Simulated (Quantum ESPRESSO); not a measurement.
# LiCl (Fm-3m): a volume series of phonon spectra, part 2 of 8

Which modes of LiCl drive its thermal expansion?

Measurements to reproduce:
- volume expansion coefficient 131.4 1e-6/K and heat capacity C_P per formula unit 48.1 J/mol/K near room temperature (given in “High-Throughput Prediction of Finite-Temperature Properties using the Quasi-Harmonic Approximation”, 2016, arXiv:1603.06924)
- volume expansion coefficient 131.1 1e-6/K near room temperature (given in “Descriptors for thermal expansion in solids”, 2017, arXiv:1701.03966)

Quantum ESPRESSO 7.5; DFT LDA, scalar-relativistic, plane waves, GBRV ultrasoft pseudopotentials.

So far. Step 2 (A first coarse run): The start is under -3.3 GPa at this level and looks like an insulator or semiconductor on this mesh.

The database entry behind the starting cell differs from later determinations by our own check (0.1 to 0.3 % short, probably kX units), so it need not match the best structure at ambient conditions.

## 3. Relaxation

Phonons are second derivatives about a minimum, so cell and atoms are relaxed first, inside the symmetry of the start.

relax.in

```
&CONTROL
  calculation   = 'vc-relax'
  prefix        = 'x'
  outdir        = './tmp'
  pseudo_dir    = './pseudo'
  tprnfor       = .true.
  tstress       = .true.
  forc_conv_thr = 2.0d-05
  etot_conv_thr = 1.0d-07
  nstep         = 40
/
&SYSTEM
  ibrav       = 0
  nat         = 2
  ntyp        = 2
  ecutwfc     = 45.0
  ecutrho     = 270.0
  occupations = 'fixed'
  nbnd        = 7
/
&ELECTRONS
  conv_thr         = 1.0d-11
  mixing_beta      = 0.7
  electron_maxstep = 100
/
&IONS
/
&CELL
  press_conv_thr = 0.1
/
ATOMIC_SPECIES
 Li      6.9400  Li.upf
 Cl     35.4500  Cl.upf
CELL_PARAMETERS angstrom
     0.000000000    2.564770000    2.564770000
     2.564770000    0.000000000    2.564770000
     2.564770000    2.564770000    0.000000000
ATOMIC_POSITIONS crystal
 Li     0.000000000   0.000000000   0.000000000
 Cl     0.500000000   0.500000000   0.500000000
K_POINTS automatic
 6 6 6 0 0 0
```

On the command line:

```
$ OMP_NUM_THREADS=1 mpirun -n 8 pw.x -nk 8 -in relax.in > relax.out
```

Log:

```text
[banner, memory and clock lines left out]
Program PWSCF v.7.5

     Message from routine setup:
     using ibrav=0 with symmetry is DISCOURAGED, use correct ibrav instead

     G-vector sticks info

     bravais-lattice index     =            0
     lattice parameter (alat)  =       6.8543  a.u.
     unit-cell volume          =     227.7046 (a.u.)^3
     number of atoms/cell      =            2
     number of atomic types    =            2
     number of electrons       =        10.00
     number of Kohn-Sham states=            7
     kinetic-energy cutoff     =      45.0000  Ry
     charge density cutoff     =     270.0000  Ry
     scf convergence threshold =      1.0E-11
     mixing beta               =       0.7000
     number of iterations used =            8  plain     mixing
     energy convergence thresh.=      1.0E-07
     force convergence thresh. =      2.0E-05
     press convergence thresh. =      1.0E-01
     Exchange-correlation=  SLA  PZ   NOGX NOGC
                           (   1   1   0   0   0   0   0)
     nstep                     =           40

     celldm(1)=   6.854287  celldm(2)=   0.000000  celldm(3)=   0.000000
     celldm(4)=   0.000000  celldm(5)=   0.000000  celldm(6)=   0.000000

     crystal axes: (cart. coord. in units of alat)
               a(1) = (   0.000000   0.707107   0.707107 )
               a(2) = (   0.707107   0.000000   0.707107 )
               a(3) = (   0.707107   0.707107   0.000000 )

     reciprocal axes: (cart. coord. in units 2 pi/alat)
               b(1) = ( -0.707107  0.707107  0.707107 )
               b(2) = (  0.707107 -0.707107  0.707107 )
               b(3) = (  0.707107  0.707107 -0.707107 )

     PseudoPot. # 1 for Li read from file:
     ./pseudo/Li.upf
     Pseudo is Ultrasoft, Zval =  3.0
     Using radial grid of  751 points,  5 beta functions with:
                l(1) =   0
                l(2) =   0
                l(3) =   0
                l(4) =   1
                l(5) =   1
     Q(r) pseudized with 10 coefficients,  rinner =    1.150   1.150   1.150

     PseudoPot. # 2 for Cl read from file:
     ./pseudo/Cl.upf
     Pseudo is Ultrasoft + core correction, Zval =  7.0
     Using radial grid of  909 points,  6 beta functions with:
                l(1) =   0
                l(2) =   0
                l(3) =   1
                l(4) =   1
                l(5) =   2
                l(6) =   2
     Q(r) pseudized with  8 coefficients,  rinner =    1.300   1.300   1.300
                                                       1.300   1.300

     atomic species   valence    mass     pseudopotential
     Li                3.00     6.94000     Li( 1.00)
     Cl                7.00    35.45000     Cl( 1.00)

     48 Sym. Ops., with inversion, found

   Cartesian axes

     site n.     atom                  positions (alat units)
         1        Li     tau(   1) = (   0.0000000   0.0000000   0.0000000  )
         2        Cl     tau(   2) = (   0.7071068   0.7071068   0.7071068  )

     number of k points=    16
                       cart. coord. in units 2pi/alat
        k(    1) = (   0.0000000   0.0000000   0.0000000), wk =   0.0092593
        k(    2) = (   0.1178511   0.1178511  -0.1178511), wk =   0.0740741
        k(    3) = (   0.2357023   0.2357023  -0.2357023), wk =   0.0740741
        k(    4) = (  -0.3535534  -0.3535534   0.3535534), wk =   0.0370370
        k(    5) = (   0.2357023   0.0000000  -0.0000000), wk =   0.0555556
        k(    6) = (   0.3535534   0.1178511  -0.1178511), wk =   0.2222222
        k(    7) = (  -0.2357023  -0.4714045   0.4714045), wk =   0.2222222
        k(    8) = (  -0.1178511  -0.3535534   0.3535534), wk =   0.2222222
        k(    9) = (   0.0000000  -0.2357023   0.2357023), wk =   0.1111111
        k(   10) = (   0.4714045   0.0000000  -0.0000000), wk =   0.0555556
        k(   11) = (  -0.1178511  -0.5892557   0.5892557), wk =   0.2222222
        k(   12) = (  -0.0000000  -0.4714045   0.4714045), wk =   0.1111111
        k(   13) = (  -0.7071068   0.0000000   0.0000000), wk =   0.0277778
        k(   14) = (  -0.2357023  -0.4714045   0.7071068), wk =   0.2222222
        k(   15) = (  -0.1178511  -0.3535534   0.5892557), wk =   0.2222222
        k(   16) = (  -0.7071068   0.2357023   0.0000000), wk =   0.1111111

     Dense  grid:    16889 G-vectors     FFT dimensions: (  36,  36,  36)

     Smooth grid:     9377 G-vectors     FFT dimensions: (  30,  30,  30)

     Initial potential from superposition of free atoms

     starting charge       9.5492, renormalised to      10.0000

     negative rho (up, down):  1.536E-02 0.000E+00
     Starting wfcs are    9 randomized atomic wfcs

     per-process dynamical memory:    20.4 Mb

     Self-consistent Calculation

     iteration #  1     ecut=    45.00 Ry     beta= 0.70
     Davidson diagonalization with overlap
     ethr =  1.00E-02,  avg # of iterations =  4.0

     Threshold (ethr) on eigenvalues was too large:
     Diagonalizing with lowered threshold

     Davidson diagonalization with overlap
     ethr =  1.82E-04,  avg # of iterations =  3.3

     negative rho (up, down):  1.431E-02 0.000E+00

     total energy              =     -47.85569620 Ry
     estimated scf accuracy    <       0.02036214 Ry

     iteration #  2     ecut=    45.00 Ry     beta= 0.70
     Davidson diagonalization with overlap
     ethr =  2.04E-04,  avg # of iterations =  1.9

     negative rho (up, down):  1.422E-02 0.000E+00

     total energy              =     -47.85713291 Ry
     estimated scf accuracy    <       0.00100221 Ry

     iteration #  3     ecut=    45.00 Ry     beta= 0.70
     Davidson diagonalization with overlap
     c_bands:  1 eigenvalues not converged
     ethr =  1.00E-05,  avg # of iterations =  5.2

     negative rho (up, down):  1.419E-02 0.000E+00

     total energy              =     -47.85744732 Ry
     estimated scf accuracy    <       0.00003952 Ry

     iteration #  4     ecut=    45.00 Ry     beta= 0.70
     Davidson diagonalization with overlap
     ethr =  3.95E-07,  avg # of iterations =  6.4

     negative rho (up, down):  1.416E-02 0.000E+00

     total energy              =     -47.85747116 Ry
     estimated scf accuracy    <       0.00000172 Ry

     iteration #  5     ecut=    45.00 Ry     beta= 0.70
     Davidson diagonalization with overlap
     ethr =  1.72E-08,  avg # of iterations =  4.2

     negative rho (up, down):  1.416E-02 0.000E+00

     total energy              =     -47.85747284 Ry
     estimated scf accuracy    <       0.00000011 Ry

     iteration #  6     ecut=    45.00 Ry     beta= 0.70
     Davidson diagonalization with overlap
[...]
./pseudo/Li.upf
     Pseudo is Ultrasoft, Zval =  3.0
     Using radial grid of  751 points,  5 beta functions with:
                l(1) =   0
                l(2) =   0
                l(3) =   0
                l(4) =   1
                l(5) =   1
     Q(r) pseudized with 10 coefficients,  rinner =    1.150   1.150   1.150

     PseudoPot. # 2 for Cl read from file:
     ./pseudo/Cl.upf
     Pseudo is Ultrasoft + core correction, Zval =  7.0
     Using radial grid of  909 points,  6 beta functions with:
                l(1) =   0
                l(2) =   0
                l(3) =   1
                l(4) =   1
                l(5) =   2
                l(6) =   2
     Q(r) pseudized with  8 coefficients,  rinner =    1.300   1.300   1.300
                                                       1.300   1.300

     atomic species   valence    mass     pseudopotential
     Li                3.00     6.94000     Li( 1.00)
     Cl                7.00    35.45000     Cl( 1.00)

     48 Sym. Ops., with inversion, found

   Cartesian axes

     site n.     atom                  positions (alat units)
         1        Li     tau(   1) = (  -0.0000000  -0.0000000   0.0000000  )
         2        Cl     tau(   2) = (   0.6842907   0.6842907   0.6842907  )

     number of k points=    16
                       cart. coord. in units 2pi/alat
[...]
k(    9) = (   0.0000000  -0.2435612   0.2435612), wk =   0.1111111
        k(   10) = (   0.4871224  -0.0000000   0.0000000), wk =   0.0555556
        k(   11) = (  -0.1217806  -0.6089030   0.6089030), wk =   0.2222222
        k(   12) = (  -0.0000000  -0.4871224   0.4871224), wk =   0.1111111
        k(   13) = (  -0.7306836  -0.0000000   0.0000000), wk =   0.0277778
        k(   14) = (  -0.2435612  -0.4871224   0.7306836), wk =   0.2222222
        k(   15) = (  -0.1217806  -0.3653418   0.6089030), wk =   0.2222222
        k(   16) = (  -0.7306836   0.2435612   0.0000000), wk =   0.1111111

     Dense  grid:    15473 G-vectors     FFT dimensions: (  36,  36,  36)

     Smooth grid:     8393 G-vectors     FFT dimensions: (  30,  30,  30)

     Initial potential from superposition of free atoms

     starting charge       9.5492, renormalised to      10.0000

[...]
Starting wfcs are    9 randomized atomic wfcs

     per-process dynamical memory:    29.3 Mb

     Self-consistent Calculation

[...]
c_bands:  1 eigenvalues not converged
     c_bands:  1 eigenvalues not converged
[...]
total energy              =     -47.85969499 Ry
[...]
iteration #  3     ecut=    45.00 Ry     beta= 0.70
     Davidson diagonalization with overlap
     ethr =  8.88E-06,  avg # of iterations =  3.9

[...]
total energy              =     -47.85999236 Ry
     estimated scf accuracy    <       0.00002719 Ry

     iteration #  4     ecut=    45.00 Ry     beta= 0.70
     Davidson diagonalization with overlap
     ethr =  2.72E-07,  avg # of iterations =  3.1

[...]
total energy              =     -47.86000173 Ry
     estimated scf accuracy    <       0.00000147 Ry

     iteration #  5     ecut=    45.00 Ry     beta= 0.70
     Davidson diagonalization with overlap
     ethr =  1.47E-08,  avg # of iterations =  4.4

     negative rho (up, down):  1.416E-02 0.000E+00

     total energy              =     -47.86000263 Ry
     estimated scf accuracy    <       0.00000004 Ry

     iteration #  6     ecut=    45.00 Ry     beta= 0.70
     Davidson diagonalization with overlap
     ethr =  3.95E-10,  avg # of iterations =  4.9

     negative rho (up, down):  1.416E-02 0.000E+00

     total energy              =     -47.86000268 Ry
     estimated scf accuracy    <          4.5E-09 Ry

     iteration #  7     ecut=    45.00 Ry     beta= 0.70
     Davidson diagonalization with overlap
     ethr =  4.47E-11,  avg # of iterations =  3.3

     negative rho (up, down):  1.416E-02 0.000E+00

     total energy              =     -47.86000269 Ry
     estimated scf accuracy    <          2.2E-10 Ry

     iteration #  8     ecut=    45.00 Ry     beta= 0.70
     Davidson diagonalization with overlap
     ethr =  2.19E-12,  avg # of iterations =  4.1

     negative rho (up, down):  1.416E-02 0.000E+00

     total energy              =     -47.86000269 Ry
     estimated scf accuracy    <          3.4E-12 Ry

     iteration #  9     ecut=    45.00 Ry     beta= 0.70
     Davidson diagonalization with overlap
     ethr =  1.00E-13,  avg # of iterations =  4.4

     negative rho (up, down):  1.416E-02 0.000E+00

     total energy              =     -47.86000269 Ry
     estimated scf accuracy    <          1.0E-12 Ry

     iteration # 10     ecut=    45.00 Ry     beta= 0.70
     Davidson diagonalization with overlap
     ethr =  1.00E-13,  avg # of iterations =  1.0

     negative rho (up, down):  1.416E-02 0.000E+00

     End of self-consistent calculation

          k = 0.0000 0.0000 0.0000 (  1067 PWs)   bands (ev):

[...]
k = 0.1218 0.1218-0.1218 (  1043 PWs)   bands (ev):

[...]
k = 0.2436 0.2436-0.2436 (  1059 PWs)   bands (ev):

[...]
k =-0.3653-0.3653 0.3653 (  1056 PWs)   bands (ev):

[...]
k = 0.2436-0.0000 0.0000 (  1042 PWs)   bands (ev):

[...]
k = 0.3653 0.1218-0.1218 (  1044 PWs)   bands (ev):

[...]
k =-0.2436-0.4871 0.4871 (  1051 PWs)   bands (ev):

[...]
k =-0.1218-0.3653 0.3653 (  1051 PWs)   bands (ev):

[...]
k = 0.0000-0.2436 0.2436 (  1053 PWs)   bands (ev):

   -39.9335 -10.9626   0.5934   1.4968   2.3008  10.2617  12.3223

          k = 0.4871-0.0000 0.0000 (  1030 PWs)   bands (ev):

   -39.9313 -10.6175  -0.2591   1.3168   1.3168  10.6742  10.7475

          k =-0.1218-0.6089 0.6089 (  1056 PWs)   bands (ev):

   -39.9300 -10.3896  -0.7486   0.7220   1.2452  10.2681  11.3376

          k =-0.0000-0.4871 0.4871 (  1063 PWs)   bands (ev):

   -39.9300 -10.3984  -0.2907  -0.0629   1.5697  10.2336  13.1560

          k =-0.7307-0.0000 0.0000 (  1034 PWs)   bands (ev):

   -39.9296 -10.2991  -1.1183   1.0216   1.0216  10.1437  10.1508

          k =-0.2436-0.4871 0.7307 (  1052 PWs)   bands (ev):

   -39.9309 -10.5515  -0.2913   0.6892   1.5981  11.3749  11.6125

          k =-0.1218-0.3653 0.6089 (  1054 PWs)   bands (ev):

   -39.9300 -10.3983  -0.4756   0.2483   1.4095  11.1394  11.6109

          k =-0.7307 0.2436 0.0000 (  1064 PWs)   bands (ev):

   -39.9296 -10.3099  -0.6956   0.3412   1.0758  11.0420  11.5061

     highest occupied, lowest unoccupied level (ev):     2.3597    8.8475

!    total energy              =     -47.86000269 Ry
     estimated scf accuracy    <          3.3E-15 Ry

     The total energy is the sum of the following terms:
     one-electron contribution =      -8.96385780 Ry
     hartree contribution      =       7.05582378 Ry
     xc contribution           =     -12.72497477 Ry
     ewald contribution        =     -33.22699389 Ry

     convergence has been achieved in  10 iterations

     negative rho (up, down):  1.416E-02 0.000E+00

     Forces acting on atoms (cartesian axes, Ry/au):

     atom    1 type  1   force =     0.00000000    0.00000000    0.00000000
     atom    2 type  2   force =    -0.00000000    0.00000000    0.00000000

     Total force =     0.000000     Total SCF correction =     0.000000

     Computing stress (Cartesian axis) and pressure

     negative rho (up, down):  1.416E-02 0.000E+00
          total   stress  (Ry/bohr**3)                   (kbar)     P=        0.04
   0.00000026   0.00000000   0.00000000            0.04        0.00        0.00
   0.00000000   0.00000026   0.00000000            0.00        0.04        0.00
   0.00000000   0.00000000   0.00000026            0.00        0.00        0.04

     XML data file, charge density, pseudopotentials, collected wavefunctions
```

Wall time 4.7 s (8 MPI ranks of Arm Neoverse V2, shared host); 37 s of CPU time.

Step by step:

| step | energy less that of the first step (eV) | largest force (eV/Å) | volume (Å³) |
| --- | --- | --- | --- |
| 1 | 0.0000 | 0.0000 | 33.74 |
| 2 | -0.0104 | 0.0000 | 33.19 |
| 3 | -0.0229 | 0.0000 | 32.36 |
| 4 | -0.0335 | 0.0000 | 31.15 |
| 5 | -0.0348 | 0.0000 | 30.52 |
| 6 | -0.0348 | 0.0000 | 30.58 |
| 7 | -0.0348 | 0.0000 | 30.58 |
| 8 | -0.0344 | 0.0000 | 30.58 |

| conventional cell, symmetrised | before | after | change |
| --- | --- | --- | --- |
| a (Å) | 5.130 | 4.964 | -3.2 % |
| b (Å) | 5.130 | 4.964 | -3.2 % |
| c (Å) | 5.130 | 4.964 | -3.2 % |
| volume (Å³/atom) | 16.87 | 15.29 | -9.4 % |

The relaxed structure:

```cif
data_structure
_symmetry_space_group_name_H-M 'P 1'
_symmetry_Int_Tables_number 1
_cell_length_a 3.5101
_cell_length_b 3.5101
_cell_length_c 3.5101
_cell_angle_alpha 60.000
_cell_angle_beta 60.000
_cell_angle_gamma 60.000
_cell_volume 30.58
loop_
_atom_site_label
_atom_site_type_symbol
_atom_site_fract_x
_atom_site_fract_y
_atom_site_fract_z
_atom_site_occupancy
Li1 Li 0.00000 0.00000 0.00000 1
Cl2 Cl 0.50000 0.50000 0.50000 1
```

Numbers from this step:

- volume per atom: 15.29 Å³
- pressure: 0.004 GPa
- gap on the k-mesh: 6.488 eV

After the last step pw.x solved the final cell once more on a basis chosen for it, which moves the energy without moving the atoms.

[end of part 2 of 8]

[Logs are printed without paths, hosts, clocks, repeated set-up lines and the standing remarks that a program may print on its own settings, such as how far it seeks lower states.]

[Hosts, paths, dates, database ids (printed as entryN), source tags and the programs' standing remarks are cut or masked in the printed files.]

[A step with changed settings may run another functional than the one named; its input shows which.]

[Of the runs on displaced cells, only some may be shown.]
